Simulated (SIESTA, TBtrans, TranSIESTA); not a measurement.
# Green-function transport: point contact of two Al(111) tips, apexes (Al and Al) 2.86 Å apart as built, 3 x 3 cell (relaxed at zero bias, lead layers held)

The experiment to be met: the first peak of the conductance histogram of aluminium at 4.2 K lies at about 0.8 G0 and is taken as a one-atom contact (Quantum properties of atomic-sized conductors (review, 2002), arXiv cond-mat/0208239). A study of how the conductance of point contact of two Al(111) tips, apexes (Al and Al) 2.86 Å apart as built, 3 x 3 cell (relaxed at zero bias, lead layers held) changes with the level of theory. The current runs along the third cell vector; the first and last atoms are layers of the leads.

Program: SIESTA 5.4.2, TBtrans 5.4.2 and TranSIESTA 5.4.2. Level of theory: PBE, numerical atomic orbitals (SZP), PseudoDojo norm-conserving files converted to PSML; other levels are named step by step, in the first sound run; inputs show where later runs differ. Results are calculated unless marked as measured.

Report form: the programs' logs are mostly left out.

## (1) Starting point

The cell holds 71 atoms: 71 Al. Its edges and angles: a = 8.570 Å, b = 8.570 Å, c = 25.952 Å, α = 90.0°, β = 90.0°, γ = 60.0°. Regions: left electrode layer, 27 atoms (27 Al); scattering region, 17 atoms (17 Al); right electrode layer, 27 atoms (27 Al). The structure's axis is c.

## (2) Relaxing the channel

The cell was put together by a script, and a conductance hangs on how the channel binds, so the channel relaxes first, in a cell of fixed length. The input lists the atoms that are held; the electrode layers are among them, since they must match the electrode run.

RELAX.fdf reads:

```
SystemLabel RELAX
NumberOfAtoms 71
NumberOfSpecies 1
%block ChemicalSpeciesLabel
  1 13 Al
%endblock ChemicalSpeciesLabel
LatticeConstant 1.0 Ang
%block LatticeVectors
  8.570134 0.000000 0.000000
  4.285067 7.421954 0.000000
  0.000000 0.000000 25.951701
%endblock LatticeVectors
AtomicCoordinatesFormat Ang
%block AtomicCoordinatesAndAtomicSpecies
  0.000000 0.000000 1.166248 1
  1.428356 2.473985 1.166248 1
  2.856711 4.947969 1.166248 1
  2.856711 0.000000 1.166248 1
  4.285067 2.473985 1.166248 1
  5.713423 4.947969 1.166248 1
  5.713423 0.000000 1.166248 1
  7.141778 2.473985 1.166248 1
  8.570134 4.947969 1.166248 1
  1.428356 0.824662 3.498743 1
  2.856711 3.298646 3.498743 1
  4.285067 5.772631 3.498743 1
  4.285067 0.824662 3.498743 1
  5.713423 3.298646 3.498743 1
  7.141778 5.772631 3.498743 1
  7.141778 0.824662 3.498743 1
  8.570134 3.298646 3.498743 1
  9.998490 5.772631 3.498743 1
  2.856711 1.649323 5.831238 1
  4.285067 4.123308 5.831238 1
  5.713423 6.597292 5.831238 1
  5.713423 1.649323 5.831238 1
  7.141778 4.123308 5.831238 1
  8.570134 6.597292 5.831238 1
  8.570134 1.649323 5.831238 1
  9.998490 4.123308 5.831238 1
  11.426846 6.597292 5.831238 1
  5.713423 4.947969 8.163733 1
  4.285067 2.473985 8.163733 1
  7.141778 2.473985 8.163733 1
  5.713423 3.298646 10.379603 1
  5.713423 3.298646 13.239603 1
  5.713423 4.947969 15.455473 1
  4.285067 2.473985 15.455473 1
  7.141778 2.473985 15.455473 1
  2.856711 1.649323 17.787969 1
  4.285067 4.123308 17.787969 1
  5.713423 6.597292 17.787969 1
  5.713423 1.649323 17.787969 1
  7.141778 4.123308 17.787969 1
  8.570134 6.597292 17.787969 1
  8.570134 1.649323 17.787969 1
  9.998490 4.123308 17.787969 1
  11.426846 6.597292 17.787969 1
  0.000000 0.000000 20.120464 1
  1.428356 2.473985 20.120464 1
  2.856711 4.947969 20.120464 1
  2.856711 0.000000 20.120464 1
  4.285067 2.473985 20.120464 1
  5.713423 4.947969 20.120464 1
  5.713423 0.000000 20.120464 1
  7.141778 2.473985 20.120464 1
  8.570134 4.947969 20.120464 1
  1.428356 0.824662 22.452959 1
  2.856711 3.298646 22.452959 1
  4.285067 5.772631 22.452959 1
  4.285067 0.824662 22.452959 1
  5.713423 3.298646 22.452959 1
  7.141778 5.772631 22.452959 1
  7.141778 0.824662 22.452959 1
  8.570134 3.298646 22.452959 1
  9.998490 5.772631 22.452959 1
  2.856711 1.649323 24.785454 1
  4.285067 4.123308 24.785454 1
  5.713423 6.597292 24.785454 1
  5.713423 1.649323 24.785454 1
  7.141778 4.123308 24.785454 1
  8.570134 6.597292 24.785454 1
  8.570134 1.649323 24.785454 1
  9.998490 4.123308 24.785454 1
  11.426846 6.597292 24.785454 1
%endblock AtomicCoordinatesAndAtomicSpecies
XC.Functional GGA
XC.Authors PBE
PAO.BasisSize SZP
PAO.EnergyShift 0.01 Ry
PAO.SplitNorm 0.15
Mesh.Cutoff 250 Ry
ElectronicTemperature 800 K
Spin non-polarized
MaxSCFIterations 100
SCF.MustConverge false
SCF.DM.Tolerance 0.0002
SCF.H.Tolerance 0.002 eV
SCF.Mixer.Method Pulay
SCF.Mixer.Weight 0.05
SCF.Mixer.History 10
WriteMullikenPop 1
%block kgrid.MonkhorstPack
  4 0 0 0.0
  0 4 0 0.0
  0 0 2 0.0
%endblock kgrid.MonkhorstPack
MD.TypeOfRun Broyden
MD.Steps 30
MD.MaxForceTol 0.05 eV/Ang
MD.MaxDispl 0.15 Ang
Geometry.Must.Converge false
WriteForces true
WriteMDXmol true
%block Geometry.Constraints
  atom [1 -- 27]
  atom [36 -- 71]
%endblock Geometry.Constraints
```

Started as:

```bash
> OMP_NUM_THREADS=1 mpirun -n 8 siesta RELAX.fdf > relax.out
```

Elapsed: 19 min, on 8 MPI ranks of Arm Neoverse N1, shared host; peak memory 2.5 GiB.

The steps of the relaxation:

| step | energy less that of the first step (eV) |
| --- | --- |
| 1 | 0.0000 |
| 2 | -0.0397 |
| 3 | -0.1154 |
| 4 | -0.1326 |

The atoms that moved most (Å):

| atom | dx | dy | dz | length |
| --- | --- | --- | --- | --- |
| Al34 | -0.077 | -0.044 | 0.020 | 0.091 |
| Al33 | 0.000 | 0.088 | 0.020 | 0.091 |
| Al35 | 0.077 | -0.044 | 0.020 | 0.091 |
| Al29 | -0.070 | -0.041 | -0.027 | 0.085 |
| Al28 | 0.000 | 0.081 | -0.027 | 0.085 |
| Al30 | 0.070 | -0.041 | -0.027 | 0.085 |
| Al31 | 0.000 | 0.000 | -0.033 | 0.033 |
| Al32 | 0.000 | 0.000 | 0.025 | 0.025 |

This step gave:

```
free energy                            : -4442.8950 eV
Fermi energy                           : -4.434 eV
orbitals                               : 639
largest force component on a free atom : 0.01277 eV/Å
geometry steps                         : 5
```

The path lists 4 of the run's 5 geometries; the energy of the last one is missing from the table. From the first geometry to the last the energy changes by -0.137 eV.

## (3) One principal layer of the lead

This step: PBE, numerical atomic orbitals (SZP), PseudoDojo norm-conserving files converted to PSML; periodic bulk run (SIESTA 5.4.2).

System of this step: principal layer of the lead. The cell holds 27 atoms: 27 Al. Cell: a = 8.570 Å, b = 8.570 Å, c = 6.997 Å, α = 90.0°, β = 90.0°, γ = 60.0°. The structure's axis is c.

The half-infinite leads enter through self-energies, which come from the Hamiltonian of one bulk principal layer. This run also gives the lead's Fermi level, to which the junction is matched.

ELEC.fdf reads:

```
SystemLabel ELEC
NumberOfAtoms 27
NumberOfSpecies 1
%block ChemicalSpeciesLabel
  1 13 Al
%endblock ChemicalSpeciesLabel
LatticeConstant 1.0 Ang
%block LatticeVectors
  8.570134 0.000000 0.000000
  4.285067 7.421954 0.000000
  0.000000 0.000000 6.997485
%endblock LatticeVectors
AtomicCoordinatesFormat Ang
%block AtomicCoordinatesAndAtomicSpecies
  0.000000 0.000000 1.166248 1
  1.428356 2.473985 1.166248 1
  2.856711 4.947969 1.166248 1
  2.856711 0.000000 1.166248 1
  4.285067 2.473985 1.166248 1
  5.713423 4.947969 1.166248 1
  5.713423 0.000000 1.166248 1
  7.141778 2.473985 1.166248 1
  8.570134 4.947969 1.166248 1
  1.428356 0.824662 3.498743 1
  2.856711 3.298646 3.498743 1
  4.285067 5.772631 3.498743 1
  4.285067 0.824662 3.498743 1
  5.713423 3.298646 3.498743 1
  7.141778 5.772631 3.498743 1
  7.141778 0.824662 3.498743 1
  8.570134 3.298646 3.498743 1
  9.998490 5.772631 3.498743 1
  2.856711 1.649323 5.831238 1
  4.285067 4.123308 5.831238 1
  5.713423 6.597292 5.831238 1
  5.713423 1.649323 5.831238 1
  7.141778 4.123308 5.831238 1
  8.570134 6.597292 5.831238 1
  8.570134 1.649323 5.831238 1
  9.998490 4.123308 5.831238 1
  11.426846 6.597292 5.831238 1
%endblock AtomicCoordinatesAndAtomicSpecies
XC.Functional GGA
XC.Authors PBE
PAO.BasisSize SZP
PAO.EnergyShift 0.01 Ry
PAO.SplitNorm 0.15
Mesh.Cutoff 250 Ry
ElectronicTemperature 300 K
Spin non-polarized
MaxSCFIterations 200
SCF.MustConverge true
SCF.DM.Tolerance 0.0001
SCF.H.Tolerance 0.001 eV
SCF.Mixer.Method Pulay
SCF.Mixer.Weight 0.05
SCF.Mixer.History 10
WriteMullikenPop 1
%block kgrid.MonkhorstPack
  4 0 0 0.0
  0 4 0 0.0
  0 0 14 0.0
%endblock kgrid.MonkhorstPack
Diag.ParallelOverK true
TS.HS.Save true
TS.DE.Save true
```

Started as:

```bash
> OMP_NUM_THREADS=1 mpirun -n 8 siesta ELEC.fdf > periodic.lead.out
```

The job ended after 28 s (8 MPI ranks; peak memory 2 GiB).

This step gave:

```yaml
free_energy: -1693.4328 eV
fermi_energy: -4.669 eV
orbitals: 243
largest_coupling_past_the_next_principal_layer: 1.08e-7 eV
```

SIESTA lists orbital radii in bohr. The longest on the lead's atoms, 7.97 bohr, is 4.22 Å, so two such orbitals overlap up to 8.43 Å; the nearest atoms of layers two apart are 9.47 Å apart. The projectors of the pseudopotentials let the Hamiltonian reach a little farther than the overlap.

A principal layer may touch only the next one. The stored Hamiltonian's elements past the next layer are 1.1e-7 eV at most, small enough to leave out.

## (4) The junction at zero bias, case PBE, SZP, periodic

This step: PBE, numerical atomic orbitals (SZP), PseudoDojo norm-conserving files converted to PSML; periodic run of the junction (SIESTA 5.4.2).

System of this step: point contact of two Al(111) tips, apexes (Al and Al) 2.86 Å apart as built, 3 x 3 cell as built, then relaxed. The cell holds 71 atoms: 71 Al. Cell: a = 8.570 Å, b = 8.570 Å, c = 25.952 Å, α = 90.0°, β = 90.0°, γ = 60.0°. Regions: left electrode layer, 27 atoms (27 Al); scattering region, 17 atoms (17 Al); right electrode layer, 27 atoms (27 Al). The structure's axis is c.

The junction runs as a periodic cell, and its Hamiltonian is saved for the transmission.

DEV.fdf reads:

```
SystemLabel DEV
NumberOfAtoms 71
NumberOfSpecies 1
%block ChemicalSpeciesLabel
  1 13 Al
%endblock ChemicalSpeciesLabel
LatticeConstant 1.0 Ang
%block LatticeVectors
  8.570134 0.000000 0.000000
  4.285067 7.421954 0.000000
  0.000000 0.000000 25.951701
%endblock LatticeVectors
AtomicCoordinatesFormat Ang
%block AtomicCoordinatesAndAtomicSpecies
  0.000000 0.000000 1.166248 1
  1.428356 2.473985 1.166248 1
  2.856711 4.947969 1.166248 1
  2.856711 0.000000 1.166248 1
  4.285067 2.473985 1.166248 1
  5.713423 4.947969 1.166248 1
  5.713423 0.000000 1.166248 1
  7.141778 2.473985 1.166248 1
  8.570134 4.947969 1.166248 1
  1.428356 0.824662 3.498743 1
  2.856711 3.298646 3.498743 1
  4.285067 5.772631 3.498743 1
  4.285067 0.824662 3.498743 1
  5.713423 3.298646 3.498743 1
  7.141778 5.772631 3.498743 1
  7.141778 0.824662 3.498743 1
  8.570134 3.298646 3.498743 1
  9.998490 5.772631 3.498743 1
  2.856711 1.649323 5.831238 1
  4.285067 4.123308 5.831238 1
  5.713423 6.597292 5.831238 1
  5.713423 1.649323 5.831238 1
  7.141778 4.123308 5.831238 1
  8.570134 6.597292 5.831238 1
  8.570134 1.649323 5.831238 1
  9.998490 4.123308 5.831238 1
  11.426846 6.597292 5.831238 1
  5.713423 5.029042 8.137052 1
  4.214856 2.433448 8.137052 1
  7.211990 2.433449 8.137052 1
  5.713423 3.298646 10.346143 1
  5.713423 3.298646 13.264797 1
  5.713423 5.036429 15.475937 1
  4.208458 2.429755 15.475938 1
  7.218387 2.429755 15.475938 1
  2.856711 1.649323 17.787969 1
  4.285067 4.123308 17.787969 1
  5.713423 6.597292 17.787969 1
  5.713423 1.649323 17.787969 1
  7.141778 4.123308 17.787969 1
  8.570134 6.597292 17.787969 1
  8.570134 1.649323 17.787969 1
  9.998490 4.123308 17.787969 1
  11.426846 6.597292 17.787969 1
  0.000000 0.000000 20.120464 1
  1.428356 2.473985 20.120464 1
  2.856711 4.947969 20.120464 1
  2.856711 0.000000 20.120464 1
  4.285067 2.473985 20.120464 1
  5.713423 4.947969 20.120464 1
  5.713423 0.000000 20.120464 1
  7.141778 2.473985 20.120464 1
  8.570134 4.947969 20.120464 1
  1.428356 0.824662 22.452959 1
  2.856711 3.298646 22.452959 1
  4.285067 5.772631 22.452959 1
  4.285067 0.824662 22.452959 1
  5.713423 3.298646 22.452959 1
  7.141778 5.772631 22.452959 1
  7.141778 0.824662 22.452959 1
  8.570134 3.298646 22.452959 1
  9.998490 5.772631 22.452959 1
  2.856711 1.649323 24.785454 1
  4.285067 4.123308 24.785454 1
  5.713423 6.597292 24.785454 1
  5.713423 1.649323 24.785454 1
  7.141778 4.123308 24.785454 1
  8.570134 6.597292 24.785454 1
  8.570134 1.649323 24.785454 1
  9.998490 4.123308 24.785454 1
  11.426846 6.597292 24.785454 1
%endblock AtomicCoordinatesAndAtomicSpecies
XC.Functional GGA
XC.Authors PBE
PAO.BasisSize SZP
PAO.EnergyShift 0.01 Ry
PAO.SplitNorm 0.15
Mesh.Cutoff 250 Ry
ElectronicTemperature 300 K
Spin non-polarized
MaxSCFIterations 200
SCF.MustConverge true
SCF.DM.Tolerance 0.0001
SCF.H.Tolerance 0.001 eV
SCF.Mixer.Method Pulay
SCF.Mixer.Weight 0.05
SCF.Mixer.History 10
WriteMullikenPop 1
%block kgrid.MonkhorstPack
  4 0 0 0.0
  0 4 0 0.0
  0 0 2 0.0
%endblock kgrid.MonkhorstPack
%block TS.Elecs
  Left
  Right
%endblock TS.Elecs
%block TS.Elec.Left
  HS ELEC.TSHS
  chemical-potential Left
  semi-inf-direction -A3
  electrode-position 1
  bulk false
  Eta 0.0001 eV
  Out-of-core true
  tbt.Out-of-core false
%endblock TS.Elec.Left
%block TS.Elec.Right
  HS ELEC.TSHS
  chemical-potential Right
  semi-inf-direction +A3
  electrode-position end -1
  bulk false
  Eta 0.0001 eV
  Out-of-core true
  tbt.Out-of-core false
%endblock TS.Elec.Right
%block TS.ChemPots
  Left
  Right
%endblock TS.ChemPots
%block TS.ChemPot.Left
  mu V/2
  contour.eq
    begin
      C-Left
      T-Left
    end
%endblock TS.ChemPot.Left
%block TS.Contour.C-Left
  part circle
  from -30.0 eV + V/2 to -10 kT + V/2
  points 25
  method g-legendre
%endblock TS.Contour.C-Left
%block TS.Contour.T-Left
  part tail
  from prev to inf
  points 10
  method g-fermi
%endblock TS.Contour.T-Left
%block TS.ChemPot.Right
  mu -V/2
  contour.eq
    begin
      C-Right
      T-Right
    end
%endblock TS.ChemPot.Right
%block TS.Contour.C-Right
  part circle
  from -30.0 eV - V/2 to -10 kT - V/2
  points 25
  method g-legendre
%endblock TS.Contour.C-Right
%block TS.Contour.T-Right
  part tail
  from prev to inf
  points 10
  method g-fermi
%endblock TS.Contour.T-Right
TS.Elecs.Neglect.Principal true
TS.Contours.Eq.Pole 2.5 eV
%block TS.Contours.nEq
  neq
%endblock TS.Contours.nEq
%block TS.Contour.nEq.neq
  part line
  from -|V|/2 - 5 kT to |V|/2 + 5 kT
  delta 0.02 eV
  method mid-rule
%endblock TS.Contour.nEq.neq
SaveElectrostaticPotential true
DM.UseSaveDM true
SolutionMethod diagon
TS.HS.Save true
```

Started as:

```bash
> OMP_NUM_THREADS=1 mpirun -n 8 siesta DEV.fdf > periodic.scf0.out
```

Elapsed: 5.2 min, on 8 MPI ranks; peak memory 2.5 GiB.

This step gave:

```yaml
free_energy: -4442.7013 eV
fermi_energy: -4.431 eV
orbitals: 639
```

This run is periodic; the leads' self-energies come in only at the next step. The largest force on an atom between the electrode layers is 0.56 eV/Å; atoms there that the relaxation held count too.

## (5) T(E) at 0 V, case PBE, SZP, periodic

This step: PBE, numerical atomic orbitals (SZP), PseudoDojo norm-conserving files converted to PSML; Hamiltonian of the periodic cell between leads' self-energies (TBtrans 5.4.2).

With the Hamiltonian fixed, the transmission follows on an energy grid along the real axis; no further self-consistency is needed.

TBT.fdf reads:

```
TS.Voltage 0 eV
TBT.HS DEV.TSHS
%block TBT.k
  4 0 0 0.0
  0 4 0 0.0
  0 0 1 0.0
%endblock TBT.k
%block TBT.Contour.line
  from -1.02 eV to 1.02 eV
  delta 0.04 eV
  method mid-rule
%endblock TBT.Contour.line
TBT.T.Bulk true
TBT.DOS.Gf true
TBT.T.Eig 5
TBT.Elecs.Eta 0.0001 eV
%include DEV.fdf
```

Started as:

```bash
> OMP_NUM_THREADS=1 mpirun -n 8 tbtrans TBT.fdf > periodic.tbt0.out
```

Run time: 3 min. Hardware: 8 MPI ranks; peak memory 0.77 GiB.

This step gave:

* transmission at the Fermi level: 1.081
* open channels of the lead: 12.06
* conductance: 1.088 G₀

One spin. Transmission against energy, zero at the Fermi level:

| energy (eV) | transmission |
| --- | --- |
| -1.000 | 0.954 |
| -0.960 | 0.961 |
| -0.880 | 0.973 |
| -0.840 | 0.979 |
| -0.800 | 0.975 |
| -0.720 | 0.970 |
| -0.680 | 0.975 |
| -0.640 | 0.979 |
| -0.560 | 0.985 |
| -0.520 | 0.992 |
| -0.440 | 1.01 |
| -0.400 | 1.02 |
| -0.360 | 1.03 |
| -0.280 | 1.05 |
| -0.240 | 1.07 |
| -0.200 | 1.09 |
| -0.120 | 1.20 |
| -0.080 | 1.08 |
| -0.040 | 1.06 |
| 0.000 | 1.08 |
| 0.040 | 1.10 |
| 0.080 | 1.12 |
| 0.120 | 1.14 |
| 0.200 | 1.18 |
| 0.240 | 1.20 |
| 0.280 | 1.23 |
| 0.360 | 1.17 |
| 0.400 | 1.18 |
| 0.440 | 1.19 |
| 0.520 | 1.22 |
| 0.560 | 1.23 |
| 0.640 | 1.27 |
| 0.680 | 1.29 |
| 0.720 | 1.31 |
| 0.800 | 1.37 |
| 0.840 | 1.40 |
| 0.880 | 1.42 |
| 0.960 | 1.47 |
| 1.000 | 1.50 |

At the mean Fermi level; k in fractions of b1, b2. Transmission by k:

```
   k1         k2  weight       t
-0.25   3.50e-18   0.125   1.092
    0          0  0.0625   1.067
  0.5  -7.00e-18  0.0625  0.8457
-0.25       0.25   0.125   1.191
    0       0.25   0.125   1.092
 0.25       0.25   0.125   1.092
  0.5       0.25   0.125   1.191
-0.25        0.5   0.125   1.191
    0        0.5  0.0625  0.8457
  0.5        0.5  0.0625  0.8457
```

One spin. Open channels of the lead against energy, zero at the Fermi level:

| energy (eV) | open channels of the lead |
| --- | --- |
| -1.000 | 11.3 |
| -0.920 | 11.3 |
| -0.800 | 12.1 |
| -0.720 | 11.3 |
| -0.600 | 12.1 |
| -0.520 | 10.9 |
| -0.440 | 10.9 |
| -0.320 | 10.9 |
| -0.240 | 10.9 |
| -0.160 | 12.4 |
| -0.040 | 11.7 |
| 0.000 | 12.1 |
| 0.040 | 12.1 |
| 0.160 | 11.3 |
| 0.240 | 12.4 |
| 0.320 | 12.1 |
| 0.440 | 12.1 |
| 0.520 | 12.4 |
| 0.600 | 12.4 |
| 0.720 | 12.4 |
| 0.800 | 13.9 |
| 0.920 | 14.7 |
| 1.000 | 15.1 |

Table of eigenchannel transmission by energy, zero at the Fermi level:

| energy (eV) | channel 1 | channel 2 | channel 3 |
| --- | --- | --- | --- |
| -1.000 | 0.872 | 0.0436 | 0.0389 |
| -0.920 | 0.874 | 0.0501 | 0.0433 |
| -0.800 | 0.867 | 0.0586 | 0.0486 |
| -0.720 | 0.863 | 0.0603 | 0.0469 |
| -0.600 | 0.860 | 0.0658 | 0.0558 |
| -0.520 | 0.850 | 0.0850 | 0.0570 |
| -0.440 | 0.873 | 0.0743 | 0.0592 |
| -0.320 | 0.899 | 0.0748 | 0.0635 |
| -0.240 | 0.914 | 0.0820 | 0.0701 |
| -0.160 | 0.924 | 0.102 | 0.0851 |
| -0.040 | 0.893 | 0.104 | 0.0630 |
| 0.000 | 0.909 | 0.103 | 0.0695 |
| 0.040 | 0.920 | 0.108 | 0.0753 |
| 0.160 | 0.942 | 0.133 | 0.0904 |
| 0.240 | 0.948 | 0.146 | 0.104 |
| 0.320 | 0.939 | 0.122 | 0.115 |
| 0.440 | 0.961 | 0.127 | 0.0998 |
| 0.520 | 0.968 | 0.139 | 0.110 |
| 0.600 | 0.971 | 0.156 | 0.124 |
| 0.720 | 0.978 | 0.180 | 0.152 |
| 0.800 | 0.985 | 0.210 | 0.180 |
| 0.920 | 0.990 | 0.247 | 0.211 |
| 1.000 | 0.992 | 0.275 | 0.233 |

The conductance is 1.09 G0. The largest eigenchannels at the Fermi level pass 0.91, 0.10 and 0.070 (means over the transverse mesh). By hand: With G0 = 2e²/h = 77.48 µS, G = 1.09 × 77.48 µS = 84.3 µS, a resistance of 11.9 kΩ a cell.

## (6) Self-consistent junction, 0 V, case basis SZ

This step: PBE, numerical atomic orbitals (SZ), PseudoDojo norm-conserving files converted to PSML; periodic run of the junction (SIESTA 5.4.2).

Changed here: basis SZ. A smaller basis is cheaper as a rule and a larger one more complete; the conductance shows what that is worth. The electrode was run again at this level first.

Changes to DEV.fdf since step 4:

```diff
@@ -88,3 +88,3 @@
 XC.Authors PBE
-PAO.BasisSize SZP
+PAO.BasisSize SZ
 PAO.EnergyShift 0.01 Ry
```

Started as:

```bash
> OMP_NUM_THREADS=1 mpirun -n 8 siesta DEV.fdf > sz.scf0.out
```

The job ended after 50 s (8 MPI ranks; peak memory 1.7 GiB).

(Part 1 of 2 ends here.)

[Logs are printed without paths, hosts, clocks, repeated set-up lines and the standing remarks that a program may print on its own settings, such as how far it seeks lower states.]

[Hosts, paths, dates, database ids (printed as entryN), source tags and the programs' standing remarks are cut or masked in the printed files.]
